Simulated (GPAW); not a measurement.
**WO3 (P6/mmm): G0W0 with GPAW, start to end**

Wanted: ground state, empty states, screening and self-energy for WO3 (P6/mmm).

Main program and level: GPAW 26.7.0; LDA and many-body steps on it, plane waves.

Most raw output is cut from this account.

**1. The starting structure**

The structure is hexagonal, space group P6/mmm (No. 191). Conventional cell: a = 7.298 Å, b = 7.298 Å, c = 3.899 Å, α = 90.00°, β = 90.00°, γ = 120.00°. W has 6 O at 1.89 to 1.95 Å nearest. Nearest to O lie 2 W at 1.95 Å. O has 2 W at 1.89 Å nearest. Farther neighbours and most contacts between anions are not listed.

The cell and positions come from the Crystallography Open Database and are kept as given unless a step says otherwise. Spin-orbit coupling is left out unless a step names it.

**2. Ground state**

This step: GPAW 26.7.0; DFT, LDA, plane waves, PAW.

The ground-state density comes first.

run.py

```python
import json
import numpy as np
from gpaw.mpi import world
from ase import Atoms
from gpaw import GPAW, PW, FermiDirac

atoms = Atoms(['W', 'W', 'W', 'O', 'O', 'O', 'O', 'O', 'O', 'O', 'O', 'O'],
    cell=[[7.2980000000, 0.0000000000, 0.0000000000],
      [-3.6490000000, 6.3202533968, 0.0000000000],
      [0.0000000000, 0.0000000000, 3.8990000000]],
    scaled_positions=[[0.5000000000, 0.0000000000, 0.0000000000],
      [0.5000000000, 0.5000000000, 0.0000000000],
      [0.0000000000, 0.5000000000, 0.0000000000],
      [0.5000000000, 0.0000000000, 0.5000000000],
      [0.5000000000, 0.5000000000, 0.5000000000],
      [0.0000000000, 0.5000000000, 0.5000000000],
      [0.2120000000, 0.4240000000, 0.0000000000],
      [0.7880000000, 0.2120000000, 0.0000000000],
      [0.5760000000, 0.7880000000, 0.0000000000],
      [0.7880000000, 0.5760000000, 0.0000000000],
      [0.2120000000, 0.7880000000, 0.0000000000],
      [0.4240000000, 0.2120000000, 0.0000000000]],
    pbc=(True, True, True))
calc = GPAW(mode=PW(600),
    xc='LDA',
    kpts={'size': (3, 3, 6), 'gamma': True},
    occupations=FermiDirac(0.001),
    nbands=-12,
    convergence={'density': 1e-6, 'bands': -3},
    maxiter=100,
    txt='gs.txt')
atoms.calc = calc
res = {'energy': atoms.get_potential_energy()}
kpts = calc.get_ibz_k_points()
res['kpts'] = kpts
res['eigenvalues'] = [calc.get_eigenvalues(kpt=k) for k in range(len(kpts))]
res['n_electrons'] = calc.get_number_of_electrons()
calc.write('gs.gpw')

if world.rank == 0:
    with open('result.json', 'w') as f:
        json.dump(res, f, default=lambda x: x.tolist())
```

Started as:

```
> mpirun -n 8 gpaw python run.py
```

Run time: 20 s. Hardware: 8 MPI ranks of AMD EPYC 7B13 (Zen 3), shared host; peak memory 1.7 GiB; 2.6 min of CPU time.

Numbers from this step:

```yaml
total_energy: -117.3490 eV
gap: 0.4842 eV
k_of_the_valence_top: 0, 0, 0.5
k_of_the_conduction_bottom: 0, 0, 0
least_direct_gap: 1.393 eV
```

The gap is indirect, with the least direct gap 0.91 eV higher.

**3. Bands along the symmetry lines**

Levels along a band path, at the cheap level, show where the edges lie and whether the meshes to come will hold them.

run.py

```python
import json
import numpy as np
from gpaw.mpi import world
from gpaw import GPAW

path = [[0.000000, 0.000000, 0.000000],
    [0.062500, 0.000000, 0.000000],
    [0.125000, 0.000000, 0.000000],
    [0.187500, 0.000000, 0.000000],
    [0.250000, 0.000000, 0.000000],
    [0.312500, 0.000000, 0.000000],
    [0.375000, 0.000000, 0.000000],
    [0.437500, 0.000000, 0.000000],
    [0.500000, 0.000000, 0.000000],
    [0.479167, 0.041667, 0.000000],
    [0.458333, 0.083333, 0.000000],
    [0.437500, 0.125000, 0.000000],
    [0.416667, 0.166667, 0.000000],
    [0.395833, 0.208333, 0.000000],
    [0.375000, 0.250000, 0.000000],
    [0.354167, 0.291667, 0.000000],
    [0.333333, 0.333333, 0.000000],
    [0.291667, 0.291667, 0.000000],
    [0.250000, 0.250000, 0.000000],
    [0.208333, 0.208333, 0.000000],
    [0.166667, 0.166667, 0.000000],
    [0.125000, 0.125000, 0.000000],
    [0.083333, 0.083333, 0.000000],
    [0.041667, 0.041667, 0.000000],
    [0.000000, 0.000000, 0.000000],
    [0.000000, 0.000000, 0.062500],
    [0.000000, 0.000000, 0.125000],
    [0.000000, 0.000000, 0.187500],
    [0.000000, 0.000000, 0.250000],
    [0.000000, 0.000000, 0.312500],
    [0.000000, 0.000000, 0.375000],
    [0.000000, 0.000000, 0.437500],
    [0.000000, 0.000000, 0.500000],
    [0.062500, 0.000000, 0.500000],
    [0.125000, 0.000000, 0.500000],
    [0.187500, 0.000000, 0.500000],
    [0.250000, 0.000000, 0.500000],
    [0.312500, 0.000000, 0.500000],
    [0.375000, 0.000000, 0.500000],
    [0.437500, 0.000000, 0.500000],
    [0.500000, 0.000000, 0.500000],
    [0.479167, 0.041667, 0.500000],
    [0.458333, 0.083333, 0.500000],
    [0.437500, 0.125000, 0.500000],
    [0.416667, 0.166667, 0.500000],
    [0.395833, 0.208333, 0.500000],
    [0.375000, 0.250000, 0.500000],
    [0.354167, 0.291667, 0.500000],
    [0.333333, 0.333333, 0.500000],
    [0.291667, 0.291667, 0.500000],
    [0.250000, 0.250000, 0.500000],
    [0.208333, 0.208333, 0.500000],
    [0.166667, 0.166667, 0.500000],
    [0.125000, 0.125000, 0.500000],
    [0.083333, 0.083333, 0.500000],
    [0.041667, 0.041667, 0.500000],
    [0.000000, 0.000000, 0.500000],
    [0.500000, 0.000000, 0.500000],
    [0.500000, 0.000000, 0.437500],
    [0.500000, 0.000000, 0.375000],
    [0.500000, 0.000000, 0.312500],
    [0.500000, 0.000000, 0.250000],
    [0.500000, 0.000000, 0.187500],
    [0.500000, 0.000000, 0.125000],
    [0.500000, 0.000000, 0.062500],
    [0.500000, -0.000000, 0.000000],
    [0.333333, 0.333333, 0.500000],
    [0.333333, 0.333333, 0.437500],
    [0.333333, 0.333333, 0.375000],
    [0.333333, 0.333333, 0.312500],
    [0.333333, 0.333333, 0.250000],
    [0.333333, 0.333333, 0.187500],
    [0.333333, 0.333333, 0.125000],
    [0.333333, 0.333333, 0.062500],
    [0.333333, 0.333333, 0.000000]]
calc = GPAW('gs.gpw').fixed_density(kpts=path,
    symmetry='off',
    nbands=58,
    convergence={'bands': 54},
    txt='bands.txt')
res = {}
kpts = calc.get_ibz_k_points()
res['kpts'] = kpts
res['eigenvalues'] = [calc.get_eigenvalues(kpt=k) for k in range(len(kpts))]
res['n_electrons'] = calc.get_number_of_electrons()

if world.rank == 0:
    with open('result.json', 'w') as f:
        json.dump(res, f, default=lambda x: x.tolist())
```

Started as:

```
> mpirun -n 8 gpaw python run.py
```

Run time: 65 s. Hardware: 8 MPI ranks; peak memory 2.8 GiB.

This step gave:

- gap: 0.4842 eV
- k of the valence top: 0, 0, 0.5
- k of the conduction bottom: 0, 0, 0
- least direct gap: 1.385 eV

The gap is 0.484 eV, as in the run before at this level.

The electronic bands at the labelled points (eV, zero at the top of the highest filled band):

```
    point  band 45  band 46  band 47  band 48  band 49  band 50  band 51  band 52
        Γ    -1.11    -0.95    -0.91    -0.91     0.48     0.61     0.61     2.37
  halfway    -1.19    -1.03    -1.02    -0.92     0.56     1.32     1.32     2.56
        M    -1.19    -0.93    -0.87    -0.82     0.56     2.50     2.57     2.58
  halfway    -1.23    -1.11    -0.95    -0.73     0.95     2.10     2.24     2.48
        K    -1.33    -1.09    -1.09    -0.68     1.67     1.67     1.87     2.39
  halfway    -1.25    -1.08    -1.05    -0.89     0.90     1.00     1.74     2.54
        Γ    -1.11    -0.95    -0.91    -0.91     0.48     0.61     0.61     2.37
  halfway    -1.32    -0.67    -0.60    -0.60     2.37     2.39     2.39     2.44
        A    -1.31    -0.07     0.00     0.00     2.40     2.40     3.72     3.77
  halfway    -1.17    -0.18    -0.11    -0.02     2.58     2.83     3.75     3.88
        L    -0.59    -0.55    -0.44    -0.03     2.62     3.50     3.75     4.12
  halfway    -0.69    -0.44    -0.33    -0.07     2.52     3.66     3.80     4.08
        H    -0.84    -0.31    -0.22    -0.22     2.45     3.95     3.95     3.97
  halfway    -1.05    -0.25    -0.08    -0.06     2.57     2.98     3.78     3.83
        A    -1.31    -0.07     0.00     0.00     2.40     2.40     3.72     3.77
jump to L    -0.59    -0.55    -0.44    -0.03     2.62     3.50     3.75     4.12
  halfway    -0.78    -0.68    -0.65    -0.64     2.42     2.60     3.21     3.32
        M    -1.19    -0.93    -0.87    -0.82     0.56     2.50     2.57     2.58
jump to H    -0.84    -0.31    -0.22    -0.22     2.45     3.95     3.95     3.97
  halfway    -0.70    -0.68    -0.64    -0.64     2.42     2.76     2.76     2.95
        K    -1.33    -1.09    -1.09    -0.68     1.67     1.67     1.87     2.39
```

**4. Empty states on the mesh, 3×3×4 mesh, 418 bands**

The sums over transitions need many empty states on a uniform mesh; this step solves for them.

run.py

```python
import json
import numpy as np
from gpaw.mpi import world
from gpaw import GPAW

calc = GPAW('gs.gpw').fixed_density(kpts={'size': (3, 3, 4), 'gamma': True},
    nbands=487,
    convergence={'bands': 418},
    txt='nscf.txt')
calc.write('full.gpw', mode='all')
res = {}
kpts = calc.get_ibz_k_points()
res['kpts'] = kpts
res['eigenvalues'] = [calc.get_eigenvalues(kpt=k) for k in range(len(kpts))]
res['n_electrons'] = calc.get_number_of_electrons()

if world.rank == 0:
    with open('result.json', 'w') as f:
        json.dump(res, f, default=lambda x: x.tolist())
```

Started as:

```
> mpirun -n 8 gpaw python run.py
```

It took 2.4 min on 8 MPI ranks; peak memory 2.3 GiB; 19 min of CPU time.

This step gave:

```yaml
gap: 0.4842 eV
k_of_the_valence_top: 0, 0, 0.5
k_of_the_conduction_bottom: 0, 0, 0
least_direct_gap: 1.393 eV
k_points_computed: 9
lowest_point_of_the_top_converged_band_above_the_valence_top: 89.0962 eV
```

On this mesh the gap is 0.484 eV.

**5. Screening and self-energy, 3×3×4 mesh, 408 bands, screening to 100 eV**

Now the one-shot GW correction: screening in the RPA, then the self-energy of the levels asked for.

This step: G0W0 on LDA, plane waves, PAW.

run.py

```python
import json
import numpy as np
from gpaw.mpi import world
from gpaw.response.g0w0 import G0W0

gw = G0W0('full.gpw',
    filename='gw',
    kpts=[0, 2],
    bands=(46, 50),
    ecut=100,
    nbands=408,
    integrate_gamma='WS',
    ppa=True)
gw.calculate()
res = {mode: {k: v for k, v in r.items() if k != 'sigma_eskwn'}
       for mode, r in gw.all_results.items()}

if world.rank == 0:
    with open('result.json', 'w') as f:
        json.dump(res, f, default=lambda x: x.tolist())
```

Started as:

```
> mpirun -n 8 gpaw python run.py
```

Run time: 6.3 min. Hardware: 8 MPI ranks; peak memory 6.7 GiB; 50 min of CPU time.

Numbers from this step:

* G0W0 gap on the points computed: 1.474 eV
* least direct G0W0 gap on the computed points: 2.461 eV
* Z at the valence top: 0.7404
* Z at the conduction bottom: 0.8051
* starting gap on the mesh: 0.4842 eV
* k of the valence top: 0, 0, 0.5
* k of the conduction bottom: 0, 0, 0

The gap on the mesh goes from 0.48 eV to 1.47 eV, a correction of +0.99 eV.

Limits: finite bands, cutoff and mesh; no spin-orbit coupling; coarse k mesh. v1 is the top filled band, c1 the lowest empty one. Levels before and after the correction, in eV, zero at the valence-band top of each column:

```
           conduction bottom  valence top
Kohn-Sham               0.48         0.00
     G0W0               1.47         0.00
```

```
                     level  energy (eV)
Kohn-Sham          Γ v2-v1       -0.909
Kohn-Sham             Γ c1        0.484
Kohn-Sham             Γ c2        0.606
Kohn-Sham  (0 0 0.5) v2-v1        0.000
Kohn-Sham  (0 0 0.5) c1-c2        2.398
     G0W0          Γ v2-v1       -0.988
     G0W0             Γ c1        1.474
     G0W0             Γ c2        1.620
     G0W0  (0 0 0.5) v2-v1        0.000
     G0W0  (0 0 0.5) c1-c2        3.577
```

**6. Where the time went**

Times are wall times on 8 MPI ranks of AMD EPYC 7B13 (Zen 3), shared host, good to a factor of about two.

```
                          step     time  share  memory (GiB)
                  ground state     20 s    3 %           1.7
bands along the symmetry lines     65 s   11 %           2.8
      empty states on the mesh  2.4 min   24 %           2.3
     screening and self-energy  6.3 min   62 %           6.7
```

**7. Results**

```yaml
lda_gap: 0.48 eV, indirect
g0w0_gap_on_the_mesh: 1.47 eV
gw_settings: 3×3×4 mesh, 408 bands, screening to 100 eV, Godby-Needs plasmon pole
known_limits: not at the basis limit; no spin-orbit coupling; coarse k mesh
```

**Reading.** G0W0 moves the gap on the mesh from 0.48 eV to 1.47 eV (+0.99 eV), with Z of 0.74 and 0.81 at the edges. Only 2 of the mesh's irreducible points were corrected, so a valley elsewhere could overtake. The dearest step here is «screening and self-energy». Bands and cutoff are finite, so the gap is not at the basis limit. The miss can reach some tenths of an eV and take either sign; the mesh is an error of its own. These stock PAW sets were not made for GW; the filled d or f shell of W lies in the frozen core, which bears on start and correction. In the G0W0 run levels were corrected at 2 k points alone, so a gap called «on the mesh» is the least over those, and an edge elsewhere would be missed. The 3×3×4 mesh is coarse for this cell, which bears on the long-range parts of exchange and screening. The many-body steps are scalar-relativistic: spin-orbit coupling is not in them.

[Paths, hosts, dates, memory and timing lines, banners, echoed tables and standing remarks are left out of the program output.]

[Logs are printed without paths, hosts, clocks, repeated set-up lines and the standing remarks that a program may print on its own settings, such as how far it seeks lower states.]

[Runs of the session that timed out or met a known fault of the program may be left out.]

[Hosts, paths, dates, database ids (printed as entryN), source tags and the programs' standing remarks are cut or masked in the printed files.]
